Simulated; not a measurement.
# From PBE to G0W0: InSe (layers cut from the bulk crystal)

How far does one-shot GW move the PBE gap of InSe (layers cut from the bulk crystal)?

Calculated with an electronic-structure code; PBE, then G0W0 on it, plane waves, PAW.

### Step 1. Set-up

The cell holds 4 atoms: 2 Se and 2 In. Its edges and angles: a = 4.047 Å, b = 4.047 Å, c = 37.800 Å, α = 90.0°, β = 90.0°, γ = 120.0°. It derives from InSe. Vacuum lies along c.

The start is a generated structure, not a measured one. At the settings of the band run the largest force is still 0.07 eV/Å. The default PAW set here is soft_1. Its files were made with PBE. The Coulomb interaction is cut off across the vacuum.

### Step 2. Relaxation

A relaxation at this level of theory: leftover forces would pass straight into the levels.

This step: DFT, PBE-D3(BJ), plane waves, PAW.

Contents of input.yaml:

```yaml
crystal:
  lattice:
    - [4.0473293151, 0.0, 0.0]
    - [-2.0236646575, 3.5050900044, 0.0]
    - [0.0, 0.0, 37.8]
  atoms:
    - { symbol: Se, position: [0.33333333, 0.66666666, 0.4297975616] }
    - { symbol: In, position: [0.66666667, 0.33333334, 0.46304079] }
    - { symbol: In, position: [0.66666667, 0.33333334, 0.53695921] }
    - { symbol: Se, position: [0.33333333, 0.66666666, 0.5702024384] }
  periodic: [true, true, false]
kpoints:
  mp_grid: { grid: [6, 6, 1] }
hamiltonian:
  xc: pbe
  dispersion: d3bj
  pseudopotentials: { kind: paw, paw: { folder: "./paw" } }
scf:
  occupations: { method: fermi_dirac, width: 0.02 }
relax:
  f_tol: 0.01
  max_steps: 100
  cell: {}
```

Launch:

```bash
dft run input.yaml --threads 3 --pin off --max-ram 92160MiB --backend cuda --events-out ev --progress --plain --runs-dir out --devices 1 --max-vram 13GiB
```

Numbers of over 12 decimals in the logs are rounded to 6 here.

Output:

```text
GPUs: using 1 of 1 available (devices: 1).
Engine: dft, x86_64-unknown-linux-gnu
Pseudopotentials: kind: paw
Pseudopotential: Se, paw, valence charge 16, recommended cutoff 420 eV (normal), <dir>
Pseudopotential: In, paw, valence charge 13, recommended cutoff 420 eV (normal), <dir>
Functional definition: PBE
  parameter kappa = 0.804
  parameter beta = 0.066725
  exchange = pbe_x(kappa = kappa, mu = beta*pi^2/3)
  correlation = pbe_c(beta = beta)
device memory: the entry about to start is reckoned to put 4.5 GiB on a device that reports 73.9 GiB free (of which the cap on the GPU budget leaves the run 13.0 GiB)
GPU FFT provider: cuFFT
GPU libraries: cuBLAS 13.8.2, cuFFT 12.4.0, cuSOLVER 12.3.4
Crystal: 4 atoms, lattice volume = 536.240 Å³
Basis set: ecut = 420 eV, 10519 PW (Γ), exchange–correlation on 60×60×512 points (8 copies of the dense FFT grid, shifted against one another)
Bands: 35, of which v1, the nominal top of the filled ones, is band 29 counted from 1 (28 counted from 0)
Symmetry: 12 space group operations
Space group: P-6m2 (ITA 187), of the structure as read, at distance tolerance 8.1e-5 Å
k-points: 7 of 36 (time reversal used)
Non-local potential: Se, projectors of the file, l = 0: 2, l = 1: 2, l = 2: 3, l = 3: 1
Non-local potential: In, projectors of the file, l = 0: 2, l = 1: 2, l = 2: 2, l = 3: 1
PAW form: soft (Blöchl's): semilocal exchange-correlation on the pseudo side does not see the compensation charge
PAW one-centre angular grid: Se, 590 points (default); XC on 64 Gauss nodes
PAW one-centre angular grid: In, 590 points (default); XC on 64 Gauss nodes
Initial density: superposition of atomic densities (neutral atoms: chi_scale 0, normalization atom)
Initial wavefunctions: pseudopotential atomic-orbital guess
GPU buffer pool allocated for 230400 grid points (all kernels)
GPU transforms: local potential and band sums: pruned to the plane-wave sphere, on 27×27×256
Functional: x = pbe(κ = 0.804, μ = 0.219515), c = pbe(β = 0.066725)
SCF iter   1: F=—  HF=-22137.420321 eV  |F-HF|=—  |Δ(HF+E_count)|=         —  Δρ=1.38e-2  dr2=1.94e0  ethr=3.10e-3  ⟨swp⟩=14.6  Hψ=1480  notcnv=0
preconditioner: auto → Resta (q_TF=auto, 1.883 Å⁻¹)  ε∞=1.5  [insulator: Δε(μ)=1.591 eV  Ē_g=13.583 eV  σ=0.020 eV  W_gap=1.00  n_scr=64 (ndim 8)  ℏωp=9.9 eV  f_vac=0.758  D(μ)=0.00/eV (n_scr^D=0)  ε∞_Penn≈1.5  vacuum switching on, ρ_ref=1.3e-2 e/Å³]
SCF iter   2: F=—  HF=-22137.053117 eV  |F-HF|=—  |Δ(HF+E_count)|=   3.67e-1  Δρ=7.15e-3  dr2=6.90e-1  ethr=3.10e-3  ⟨swp⟩=4.3  Hψ=505  notcnv=0  defer=9
SCF iter   3: F=—  HF=-22136.968505 eV  |F-HF|=—  |Δ(HF+E_count)|=   8.46e-2  Δρ=4.18e-3  dr2=1.50e-1  ethr=1.19e-3  ⟨swp⟩=4.0  Hψ=447  notcnv=0  defer=9
SCF iter   4: F=—  HF=-22136.957721 eV  |F-HF|=—  |Δ(HF+E_count)|=   1.08e-2  Δρ=1.89e-3  dr2=2.49e-2  ethr=2.59e-4  ⟨swp⟩=3.0  Hψ=386  notcnv=0  defer=9
SCF iter   5: F=—  HF=-22136.955952 eV  |F-HF|=—  |Δ(HF+E_count)|=   1.77e-3  Δρ=4.25e-4  dr2=1.03e-3  ethr=4.29e-5  ⟨swp⟩=3.0  Hψ=402  notcnv=0  defer=9
SCF iter   6: F=—  HF=-22136.956185 eV  |F-HF|=—  |Δ(HF+E_count)|=   2.33e-4  Δρ=1.06e-4  dr2=4.90e-5  ethr=1.78e-6  ⟨swp⟩=3.6  Hψ=550  notcnv=0  defer=9
SCF iter   7: F=—  HF=-22136.956365 eV  |F-HF|=—  |Δ(HF+E_count)|=   1.80e-4  Δρ=3.38e-5  dr2=3.87e-6  ethr=8.45e-8  ⟨swp⟩=2.9  Hψ=402  notcnv=0  defer=9
SCF iter   8: F=—  HF=-22136.956371 eV  |F-HF|=—  |Δ(HF+E_count)|=   5.23e-6  Δρ=4.03e-6  dr2=9.19e-8  ethr=1.72e-10  ⟨swp⟩=5.0  Hψ=1468  notcnv=0
SCF iter   9: F=-22136.956371 eV  HF=-22136.956371 eV  |F-HF|=1.75e-9  |Δ(HF+E_count)|=   2.49e-8  Δρ=2.21e-6  dr2=2.37e-8  ethr=1.58e-10  ⟨swp⟩=5.0  Hψ=915  notcnv=0
SCF 1 converged in 9 iterations: F = -22136.956371 eV  dr2 = 2.37e-8
  greatest PAW one-centre occupation: 1.000 electrons in one spin orbital (limit 2), on the Se atom at site 3 (counted from 0), in its partial waves of l = 2
relax step   1: F+E_penalty+E_count = -22136.95637053 eV  Δ(F+E_penalty+E_count) = +0.000e0 eV  max|allowed force component| = 1.750e-1 eV/Å  Δτ_max = 0.0000 Å  P = +0.142 N/m  Ω = 536.240 Å³  fix = [c, alpha, beta]  reactions: c +0.000 N/m  (9 SCF iters, dr2 threshold 1.00e-7 eV, accepted)
[...]
relax step   2: F+E_penalty+E_count = -22136.95086115 eV  Δ(F+E_penalty+E_count) = +5.509e-3 eV  max|allowed force component| = 2.745e-1 eV/Å  Δτ_max = 0.0825 Å  P = -0.671 N/m  Ω = 531.447 Å³  energy of the carried Pulay correction = +1.190e-4 eV  fix = [c, alpha, beta]  (6 SCF iters, dr2 threshold 4.00e-7 eV, rejected (line search))
[...]
relax step   3: F+E_penalty+E_count = -22136.96235903 eV  Δ(F+E_penalty+E_count) = -5.989e-3 eV  max|allowed force component| = 1.267e-2 eV/Å  Δτ_max = 0.0343 Å  P = -0.119 N/m  Ω = 532.951 Å³  energy of the carried Pulay correction = +8.145e-5 eV  fix = [c, alpha, beta]  reactions: c -0.000 N/m  (9 SCF iters, accepted)
[...]
relax step   4: F+E_penalty+E_count = -22136.96248076 eV  Δ(F+E_penalty+E_count) = -1.217e-4 eV  max|allowed force component| = 1.364e-2 eV/Å  Δτ_max = 0.0047 Å  P = -0.056 N/m  Ω = 531.974 Å³  energy of the carried Pulay correction = +1.058e-4 eV  fix = [c, alpha, beta]  reactions: c -0.000 N/m  (6 SCF iters, dr2 threshold 1.50e-8 eV, accepted)
[...]
relax step   5: F+E_penalty+E_count = -22136.96256554 eV  Δ(F+E_penalty+E_count) = -8.478e-5 eV  max|allowed force component| = 1.557e-3 eV/Å  Δτ_max = 0.0020 Å  P = +0.000 N/m  Ω = 531.211 Å³  energy of the carried Pulay correction = +1.249e-4 eV  fix = [c, alpha, beta]  reactions: c +0.000 N/m  (5 SCF iters, dr2 threshold 1.16e-8 eV, accepted)
[...]
relax step   6: F+E_penalty+E_count = -22136.96243370 eV  Δ(F+E_penalty+E_count) = +1.318e-4 eV  max|allowed force component| = 1.505e-3 eV/Å  Δτ_max = 0.0000 Å  P = +0.000 N/m  Ω = 531.211 Å³  fix = [c, alpha, beta]  reactions: c +0.000 N/m  stress off target by 2.21e-4 N/m on what of the cell is left free  SCF on the basis re-selected at this cell (its energy is not comparable with the rows above)  (6 SCF iters)
basis re-selected at this cell: Δ(F+E_penalty+E_count) = +1.318e-4 eV, ΔP = -0.000 N/m vs the last step (what re-selecting the basis moved, of the pressure what is left beyond the Pulay correction that the steps carried, after the strain that the cell walked since its last selection, with what the two solves' SCF thresholds leave and, on support functions, any second-order correction that the steps lacked; it is no measure of the basis error at this ecutwfc). The dense FFT grid was sized anew with the basis: this SCF ran on 27×27×256 points, the steps before it on 30×30×256, so part of this shift can come from that change (see relax.cell in the input reference). [rest of the remark cut]
SCF converged after 6 iterations
Free energy (F): -22136.962434 eV
Harris-Foulkes:  -22136.962434 eV  (|F-HF|=8.37e-11)
Internal energy: -22136.962434 eV  (E = F + TS)
E sigma→0 (E₀):  -22136.962434 eV
Fermi energy:    -5.159832 eV
--- Per-component energies (eV) ---
  E_band       = -1634.480482
  E_kinetic    = 657.162614
  E_local      = -156772.083425  (includes V_loc(G=0)·N_el)
  E_nonlocal   = -54.362856
  E_hartree    = 77912.305038
  E_xc         = -455.128224
  E_vxc        = -358.158351  (∫ρ·V_xc dr)
  E_paw        = -12679.379144  (= ΣΔE_a)
  E_vpaw       = -931.648205  (= ΣTr[D̂ρ^β])
  E_aug_tail   = -0.000448  (compensation charges beyond the density's cutoff)
  E_ewald      = 69255.409248
  E_disp       = -0.885237  (pairwise vdW)
  E_smearing   = -0.000000  (= −TS)
  E_closure    = -0.000000  (closes the sum)
  Σ components = -22136.962434   (vs F -22136.962434, Δ=0.00e0)
--- Forces (eV/Å), atoms counted from 1 ---
  atom   1  Se    -0.00000000    -0.00000000     0.00031382
  atom   2  In    -0.00000000     0.00000000    -0.00150487
  atom   3  In    -0.00000000     0.00000000     0.00150487
  atom   4  Se    -0.00000000    -0.00000000    -0.00031382
  max |Σ_I F_I| component: 3.06e-17 eV/Å
--- 2D stress c σ (N/m, compression-positive) ---
        0.000221       0.000000       0.000000
        0.000000       0.000221       0.000000
        0.000000       0.000000       0.000000
  P = ½ c Tr σ = 0.0002 N/m
--- Band table (eV; the first three rows and the last of 7) ---
  k-point 0: bands = [... 25 lower, -6.4382, -6.3646, -6.3646, -6.0586, -4.3656, -3.1482, -0.9147 (-0.9147°), -0.9147 (-0.9147°), ... 2 higher]
  k-point 1: bands = [... 25 lower, -7.3831, -6.7433, -6.6354, -5.9901, -3.4513, -2.4830, -1.5791 (-1.5791°), -0.7132 (-0.7132°), ... 2 higher]
  k-point 2: bands = [... 25 lower, -7.6801, -7.2546, -7.0966, -6.3294, -3.4732, -3.3497, -1.4473, -1.1609, ... 2 higher]
  k-point 6: bands = [... 25 lower, -8.7165, -7.7047, -7.2468, -7.0581, -3.4145, -2.8806, -1.9436, -0.9341, ... 2 higher]
  ° read free of the cell's end (the report's vacuum.weakly_bound_levels)
--- Relaxed structure (5 steps of the walk, 4 accepted, 1 SCFs on fresh bases) ---
  F+E_penalty+E_count = -22136.96243370 eV   max|allowed force component| = 1.505e-3 eV/Å   (the final SCF, on the basis selected at the relaxed cell)
  cell:  # Å, volume = 531.2108 Å³
    - [4.028304, -2.8731765934830633e-11, 0.0]
    - [-2.014152, 3.488613, 0.0]
    - [0.0, 0.0, 37.8]
  atoms:
    - { symbol: Se, position: [0.333333, 0.666667, 0.428795] }
    - { symbol: In, position: [0.666667, 0.333333, 0.463038] }
    - { symbol: In, position: [0.666667, 0.333333, 0.536962] }
    - { symbol: Se, position: [0.333333, 0.666667, 0.571205] }
```

Elapsed: 17 s, on 1 × NVIDIA H100 80GB HBM3 (shared by 6 runs) with 3 threads of AMD EPYC 7R13 (Zen 3), shared host; peak memory 1.1 GiB.

Relaxation path:

```
step  energy less that of the first step (eV)  largest force component (eV/Å)  volume (Å³)
   1                                   0.0000                          0.1750       536.24
   2                                   0.0055                          0.2745       531.45
   3                                  -0.0060                          0.0127       532.95
   4                                  -0.0061                          0.0136       531.97
   5                                  -0.0062                          0.0016       531.21
  6*                                  -0.0061                          0.0015       531.21
```

Relaxation steps marked * repeat the geometry before them on a plane-wave basis chosen anew for their cell, so energy and pressure can jump there. Relaxation step 2 was tried and not accepted.

Forces are held to the 12 operations that the run works with; a distortion that breaks them can't arise in this run.

```
cell as run  before  after  change
      a (Å)   4.047  4.028  -0.5 %
      b (Å)   4.047  4.028  -0.5 %
```

The atoms that moved most (Å, along periodic axes as changes of fractional coordinates times the final cell, across vacuum about the mean position):

```
atom     dx     dy      dz  length
 Se1  0.000  0.000  -0.038   0.038
 Se4  0.000  0.000   0.038   0.038
```

Final coordinates:

```xyz
4
Lattice="4.0283 0.0000 0.0000 -2.0142 3.4886 0.0000 0.0000 0.0000 37.8000" Properties=species:S:1:pos:R:3
Se    0.0000    2.3257   16.2084
In    2.0142    1.1629   17.5028
In    2.0142    1.1629   20.2972
Se    0.0000    2.3257   21.5916
```

### Step 3. Bands along the symmetry lines

The cheap functional maps the bands first; the places of the edges decide which points the dearer methods must see.

This step: DFT, PBE, plane waves, PAW.

The cell differs from the one that the last finished run ended in (c 37.800 → 34.000 Å).

Contents of input.yaml:

```yaml
crystal:
  lattice:
    - [4.0283038166, 0.0, 0.0]
    - [-2.0141519083, 3.4886134394, 0.0]
    - [0.0, 0.0, 34.0]
  atoms:
    - { symbol: Se, position: [0.3333333333, 0.6666666667, 0.4208363843] }
    - { symbol: In, position: [0.6666666667, 0.3333333333, 0.4589065086] }
    - { symbol: In, position: [0.6666666667, 0.3333333333, 0.5410934914] }
    - { symbol: Se, position: [0.3333333333, 0.6666666667, 0.5791636157] }
  periodic: [true, true, false]
kpoints:
  mp_grid: { grid: [6, 6, 1] }
  band_path:
    path:
      - [0, 0, 0]
      - [0.5, 0, 0]
      - [0.3333333333333, 0.3333333333333, 0]
      - [0, 0, 0]
    npoints: 10
hamiltonian:
  xc: pbe
  pseudopotentials: { kind: paw, paw: { folder: "./paw" } }
scf:
  occupations: { method: fermi_dirac, width: 0.02 }
  n_extra_bands: 5
output:
  eigenvalues: true
  forces: true
  stress: true
  write_density: true
  write_potential: true
  elf: true
  volumetric_format: npy
```

Output:

```text
[...]
GPUs: using 1 of 1 available (devices: 1).
[...]
GPU FFT provider: cuFFT
GPU libraries: cuBLAS 13.8.2, cuFFT 12.4.0, cuSOLVER 12.3.4
Crystal: 4 atoms, lattice volume = 477.809 Å³
Basis set: ecut = 420 eV, 9353 PW (Γ), exchange–correlation on 54×54×480 points (8 copies of the dense FFT grid, shifted against one another)
Bands: 34, of which v1, the nominal top of the filled ones, is band 29 counted from 1 (28 counted from 0)
Symmetry: 12 space group operations
[...]
k-points: 7 of 36 (time reversal used)
[...]
GPU buffer pool allocated for 174960 grid points (all kernels)
[...]
SCF iter   1: F=—  HF=-22136.544026 eV  |F-HF|=—  |Δ(HF+E_count)|=         —  Δρ=1.46e-2  dr2=1.98e0  ethr=3.10e-3  ⟨swp⟩=14.0  Hψ=1354  notcnv=0
[...]
SCF iter   9: F=-22136.077201 eV  HF=-22136.077201 eV  |F-HF|=5.05e-8  |Δ(HF+E_count)|=   5.39e-7  Δρ=3.85e-6  dr2=3.89e-8  ethr=1.72e-10  ⟨swp⟩=21.7  Hψ=2831  notcnv=0
SCF 1 converged in 9 iterations: F = -22136.077201 eV  dr2 = 3.89e-8
[...]
NSCF: frozen V_eff on 31 k-points
WARN: The output density's exchange-correlation potential varies sharply where the density is thin. Do not read a vacuum level from v_tot or v_xc, or from such a field of the output density. On a cell that repeats whose density bears no net charge and no dipole along the vacuum's axis use v_es (v_loc + v_h of the components); under efield.dipole_correction with no amplitude use v_es + v_field, which holds any externa [...]
SCF converged after 9 iterations
Free energy (F): -22136.077201 eV
[...]
Internal energy: -22136.077201 eV  (E = F + TS)
E sigma→0 (E₀):  -22136.077201 eV
Fermi energy:    -5.159811 eV
[...]
--- Forces (eV/Å), atoms counted from 1 ---
  atom   1  Se    -0.00000000    -0.00000000    -0.07313143
  atom   2  In     0.00000000     0.00000000    -0.06070126
  atom   3  In     0.00000000     0.00000000     0.06070126
  atom   4  Se    -0.00000000    -0.00000000     0.07313143
  max |Σ_I F_I| component: 3.98e-17 eV/Å
--- 2D stress c σ (N/m, compression-positive) ---
        1.101733      -0.000000       0.000000
       -0.000000       1.101733       0.000000
        0.000000       0.000000       0.000000
  P = ½ c Tr σ = 1.1017 N/m
--- Band table (eV; the first three rows and the last of 7) ---
  k-point 0: bands = [... 25 lower, -6.4382, -6.3646, -6.3646, -6.0586, -4.3656, -3.1482, -0.9146, -0.9146, ... 1 higher]
  k-point 1: bands = [... 25 lower, -7.3831, -6.7433, -6.6354, -5.9900, -3.4513, -2.4829, -1.5791 (-1.5791°), -0.7131, ... 1 higher]
  k-point 2: bands = [... 25 lower, -7.6801, -7.2545, -7.0966, -6.3294, -3.4732, -3.3496, -1.4472, -1.1609, ... 1 higher]
  k-point 6: bands = [... 25 lower, -8.7165, -7.7046, -7.2468, -7.0580, -3.4145, -2.8806, -1.9436, -0.9341, ... 1 higher]
  ° read free of the cell's end (the report's vacuum.weakly_bound_levels)
```

It took 25 s on 1 × NVIDIA H100 80GB HBM3 (shared by 6 runs) with 3 threads; peak memory 1.1 GiB.

Reading the cycles: dr2 is the Hartree energy of the density residual (eV), the measure of convergence; HF is the Harris–Foulkes estimate of the energy, which meets the free energy F at convergence.

This step gave:

| Quantity | Value |
| --- | --- |
| filled bands | 29 |
| gap | 1.622 eV |
| valence top at | k = (0.100, 0.100, 0.000) |
| conduction bottom at | Γ |
| least direct gap | 1.693 eV |
| cell height | 34 Å |
| thickness between outer atoms | 5.383 Å |
| ionisation potential (top face) | 5.987 eV |
| electron affinity (top face) | 4.366 eV |

The gap is indirect, with the least direct gap 0.07 eV higher.

Electronic bands along the path, in eV, zero at the top of the highest nominally filled band:

```
  point  band 26  band 27  band 28  band 29  band 30  band 31  band 32  band 33
      Γ    -0.45    -0.38    -0.38    -0.07     1.62     2.84     5.07     5.07
halfway    -1.71    -1.02    -0.89    -0.08     2.76     2.93     4.86     4.86
      M    -1.53    -1.49    -1.31    -0.92     2.32     2.33     4.22     4.54
halfway    -2.16    -1.86    -1.33    -0.93     2.68     2.83     4.33     4.87
      K    -2.73    -1.72    -1.26    -1.07     2.57     3.11     4.04     5.05
halfway    -1.65    -1.56    -1.34    -0.13     3.05     3.34     4.37     5.24
      Γ    -0.45    -0.38    -0.38    -0.07     1.62     2.84     5.07     5.07
```

Valence density in the ca plane at fractional y = 0.333, with atoms of In within 0.2 Å of it. It is the smooth field of the valence electrons, not physical close to the nuclei.

Values in units of 1e0 e/Å³, 6 rows by 16 columns, each cell a mean:
```
0.0 0.0 0.0 0.0 0.0 0.0 0.0 0.1 0.8 0.6 0.2 0.9 0.4 0.1 0.0 0.0
0.0 0.0 0.0 0.0 0.0 0.0 0.0 0.1 4.9 3.3 0.5 6.2 1.8 0.0 0.0 0.0
0.0 0.0 0.0 0.0 0.0 0.0 0.0 0.1 3.5 2.4 0.4 4.5 1.3 0.1 0.0 0.0
0.0 0.0 0.0 0.0 0.0 0.0 0.0 0.2 0.4 0.3 0.1 0.4 0.3 0.1 0.0 0.0
0.0 0.0 0.0 0.0 0.0 0.0 0.1 0.3 0.2 0.1 0.0 0.1 0.2 0.2 0.0 0.0
0.0 0.0 0.0 0.0 0.0 0.0 0.1 0.2 0.2 0.1 0.0 0.1 0.2 0.2 0.0 0.0
```
Columns run along c (16.0 Å, from fractional 0.20 to 0.68 of the cell), rows up along a (4.0 Å). Atoms in or near the plane, at fractional coordinates: In at (0.46, 0.67), In at (0.54, 0.67).

ELF in the ca plane at fractional y = 0.333, with atoms of In within 0.2 Å of it. It is the smooth field of the valence electrons, not physical close to the nuclei.

Ten even steps from '0' (0.00) to '9' (0.70), each cell a mean:
```
00000000000000001235653333466533334654310000
00000000000000000012333223357433232321000000
00000000000000000001223101357420013210000000
00000000000000000000222000247410013210000000
00000000000000000001223101357421023210000000
00000000000000000012333333367433233332100000
00000000000000001245664333456433335665421000
00000000000000013578997532222222468998742100
00000000000000024799998642100012479999863100
00000000000000024799998642100012479999863100
00000000000000013578987532233323358988642000
```
Columns run along c (16.0 Å, from fractional 0.20 to 0.68 of the cell), rows up along a (4.0 Å). Atoms in or near the plane, at fractional coordinates: In at (0.46, 0.67), In at (0.54, 0.67).

[end of part 1 of 2]

[Paths, hosts, dates, memory and timing lines, banners, echoed tables and standing remarks are left out of the program output.]

[Logs are printed without paths, hosts, clocks, repeated set-up lines and the standing remarks that a program may print on its own settings, such as how far it seeks lower states.]

[Runs of the session that timed out or met a known fault of the program may be left out.]

[Cells called generated may have been cut or substituted from an entry of the Crystallography Open Database or the Materials Project.]

[Hosts, paths, dates, database ids (printed as entryN), source tags and the programs' standing remarks are cut or masked in the printed files.]
